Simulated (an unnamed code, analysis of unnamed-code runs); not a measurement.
# I_S-As_Re in monolayer ReS2: energy, spin and levels, part 2 of 2

We look for the structure, spin, formation energy and gap states of neutral I_S-As_Re in monolayer ReS2. Model: a cell of 48 host atoms with 1 S and 1 Re taken out and 1 I and 1 As put in.

unnamed code; plane-wave PAW DFT, PBE, LDA and PBEsol; supercells relaxed in a periodic cell with vacuum, the primitive cell and the final single points with the Coulomb interaction cut along the normal.

So far. Step 6 (Energies and states on the vacuum scale): Under PBE at the zone centre alone, the highest filled state is spin up, spread over 6 of 48 atoms, and the lowest empty one, 0.40 eV above it, is spin down, spread over 8 of 48 atoms.

**6. Energies and states on the vacuum scale (continued)**

Valence density in the ca plane at fractional y = 0.685, through the centre, with atoms of Re and S and As within 0.45 Å of it. It is the smooth field of the valence electrons, not physical close to the nuclei.

Ten steps, logarithmic in the rise over the least value, from '0' (0.00 × 1e0 e/Å³) to '9' (9.04 × 1e0 e/Å³), each cell a mean:
```
00000000000000000011224799853210000000000000
00000000000000000001123577642110000000000000
00000000000000000012334433322110000000000000
00000000000000000013455432211110000000000000
00000000000000000013445433221110000000000000
00000000000000000011233456542110000000000000
00000000000000000011112479963210000000000000
00000000000000011222112368853210000000000000
00000000000000123444322234332211000000000000
00000000000000235776432222222211000000000000
00000000000000135776433344322211000000000000
00000000000000123444335787532110000000000000
00000000000000011222236898632110000000000000
00000000000000000011234676532110000000000000
00000000000000000012344443222100000000000000
00000000000000000023455432221100000000000000
00000000000000000023455432221100000000000000
00000000000000000012344444322110000000000000
00000000000000000001224677643211000000000000
00000000000000000012234788743211000000000000
00000000000000000234444566532221000000000000
00000000000000001345554444332221100000000000
00000000000000001345554445432221100000000000
00000000000000000123444688743211000000000000
```
Columns run along c (16.0 Å, from fractional 0.24 to 0.71 of the cell), rows up along a (13.0 Å). Atoms in or near the plane, at fractional coordinates: Re at (0.49, 0.49), Re at (0.50, 0.20), S at (0.45, 0.06), Re at (0.50, 0.99), As at (0.51, 0.72).

Formation energy from total energies, with S (S12 rings, Pnnm; not the stable S8 form), I (solid I2 (Cmce)), Re (hcp) and As (grey arsenic (A7)) as references:

| total moment (μB) | formation energy (eV) |
| --- | --- |
| 1 | 4.41 |

At the limits that the elements set: 3.54 eV (Re-rich) and 2.67 eV (S-rich); other compounds of these elements are not counted.

Levels in the gap that spread over about a quarter of the atoms at most (wider ones, and those within about 0.1 eV of an edge, are left out):

| spin | occupation | above the perfect sheet's valence top (eV) | atoms it spreads over |
| --- | --- | --- | --- |
| down | 1.00 | 0.45 | 12.2 |
| down | 0.00 | 1.07 | 7.5 |
| down | 0.00 | 1.27 | 10.8 |
| up | 1.00 | 0.30 | 13.7 |
| up | 1.00 | 0.67 | 6.5 |
| up | 0.00 | 1.22 | 11.1 |

**7. The same structures under LDA**

LDA on the structures relaxed with PBE shows how much of the energy belongs to the functional at a fixed structure; lattice and atoms are not at rest under it.

q0_M1.point.lda/input.yaml reads:

```yaml
crystal:
  lattice:
    - [13.02102225, 0.0068355, 0.0]
    - [-6.1859343, 11.21900242, 0.0]
    - [0.0, 0.0, 34.0]
  atoms:
    - { symbol: Re, position: [-0.00354118, -0.00194607, 0.50103447] }
    - { symbol: Re, position: [0.18929413, 0.43951761, 0.50062489] }
[... 12 atom lines left out ...]
    - { symbol: Re, position: [0.49116764, 0.71823991, 0.4948828] }
[... 21 atom lines left out ...]
    - { symbol: Re, position: [0.4975443, 0.4947699, 0.49551743] }
[... 2 atom lines left out ...]
    - { symbol: As, position: [0.72457282, 0.71671244, 0.50911401] }
    - { symbol: S, position: [0.80085889, 0.62263518, 0.46677642] }
    - { symbol: S, position: [0.80017262, 0.8903446, 0.46640834] }
[... 3 atom lines left out ...]
    - { symbol: I, position: [0.55480077, 0.63729949, 0.42718509] }
[... 1 atom line left out ...]
    - { symbol: S, position: [0.54361888, 0.8870993, 0.45205131] }
  periodic: [true, true, false]
basis:
  ecutwfc: 420
  xc_grid: 2
hamiltonian:
  xc: lda
kpoints:
  mp_grid: { grid: [1, 1, 1] }
magnetization:
  spin_polarized: true
  initial_magnetization: 1
  spin_locking: { lock_magnetization: hard }
scf:
  occupations: { method: fixed }
  max_iter: 80
output:
  forces: true
  eigenvalues: true
checkpoint:
  write: "../q0_M1.point.lda.run"
  compress: false
  write_wavefunctions: false
  write_every: 100000
```

Run with:

```
$ dft run input.yaml --threads 4 --pin off --max-ram 9420MiB --backend cpu --events-out ev --progress --plain --runs-dir out
```

Elapsed: 2.3 min, on 4 threads of Arm Neoverse V2, shared host; peak memory 7.1 GiB; 9 min of CPU time.

Formation energy from total energies, with S (S12 rings, Pnnm; not the stable S8 form), I (solid I2 (Cmce)), Re (hcp) and As (grey arsenic (A7)) as references:

| total moment (μB) | formation energy (eV) |
| --- | --- |
| 1 | 4.33 |

At the limits that the elements set: 3.39 eV (Re-rich) and 2.45 eV (S-rich); other compounds of these elements are not counted.

Against PBE the formation energy goes from 4.41 to 4.33 eV.

**8. The same structures under PBEsol**

PBEsol on the structures relaxed with PBE shows how much of the energy belongs to the functional at a fixed structure; lattice and atoms are not at rest under it.

q0_M1.point.pbesol/input.yaml, as its differences from q0_M1.point.lda/input.yaml of step 7:

```diff
@@ -25,3 +25,3 @@
 hamiltonian:
-  xc: lda
+  xc: pbesol
 kpoints:
@@ -39,3 +39,3 @@
 checkpoint:
-  write: "../q0_M1.point.lda.run"
+  write: "../q0_M1.point.pbesol.run"
   compress: false
```

It took 2.6 min on 4 threads; peak memory 7.5 GiB; 10 min of CPU time.

Formation energy from total energies, with S (S12 rings, Pnnm; not the stable S8 form), I (solid I2 (Cmce)), Re (hcp) and As (grey arsenic (A7)) as references:

| total moment (μB) | formation energy (eV) |
| --- | --- |
| 1 | 4.31 |

At the limits that the elements set: 3.37 eV (Re-rich) and 2.42 eV (S-rich); other compounds of these elements are not counted.

Against PBE the formation energy goes from 4.41 to 4.31 eV.

**9. Summary of results**

```json
{
 "valence top of the perfect sheet below vacuum": "5.81 eV",
 "gap of the perfect sheet (PBE)": "1.42 eV",
 "largest displacement, common shift taken out": "0.74 Å",
 "atoms nearest to the centre": "As 1.59, I 1.84, Re 2.18, Re 2.33, S 2.49, S 2.69 Å",
 "formation energy, elements as references (PBE)": "4.41 eV",
 "formation energy, elements as references (LDA)": "4.33 eV",
 "formation energy, elements as references (PBEsol)": "4.31 eV",
 "moment of the lowest state among those obtained": "1 μB",
 "levels over 0.1 eV inside the gap, on about a quarter of the atoms or fewer": "6",
 "further levels over 0.1 eV inside the gap, spread wider": "2"
}
```

Under PBE the neutral defect costs 4.41 eV against the perfect sheet and the elements' reference phases, with the moment held at 1 μB, the only one obtained. 6 localised Kohn–Sham levels lie inside the gap, counting those on about a quarter of the atoms or fewer and clear of the band edges; the highest filled one is 0.67 eV above the valence top; the lowest empty one is 0.35 eV below the conduction bottom. 2 more levels lie inside the gap, spread over more atoms. Across PBE, LDA and PBEsol the formation energy spans 0.10 eV on one structure. What this leaves open: the images lie 12.8 Å apart in the plane; semilocal functionals make the gap too small and spread bound carriers; Kohn–Sham levels are not transition levels, and excitons, strong in sheets, are left out; spin–orbit coupling, which matters for the heavy atoms here, is left out; a free-standing sheet, no substrate.

[Logs are printed without paths, hosts, clocks, repeated set-up lines and the standing remarks that a program may print on its own settings, such as how far it seeks lower states.]

[Hosts, paths, dates, database ids (printed as entryN), source tags and the programs' standing remarks are cut or masked in the printed files.]

[Maps of the electrostatic potential energy from the unnamed code leave out the sawtooth potential of an applied field or a dipole correction, so their vacuum need not be flat.]
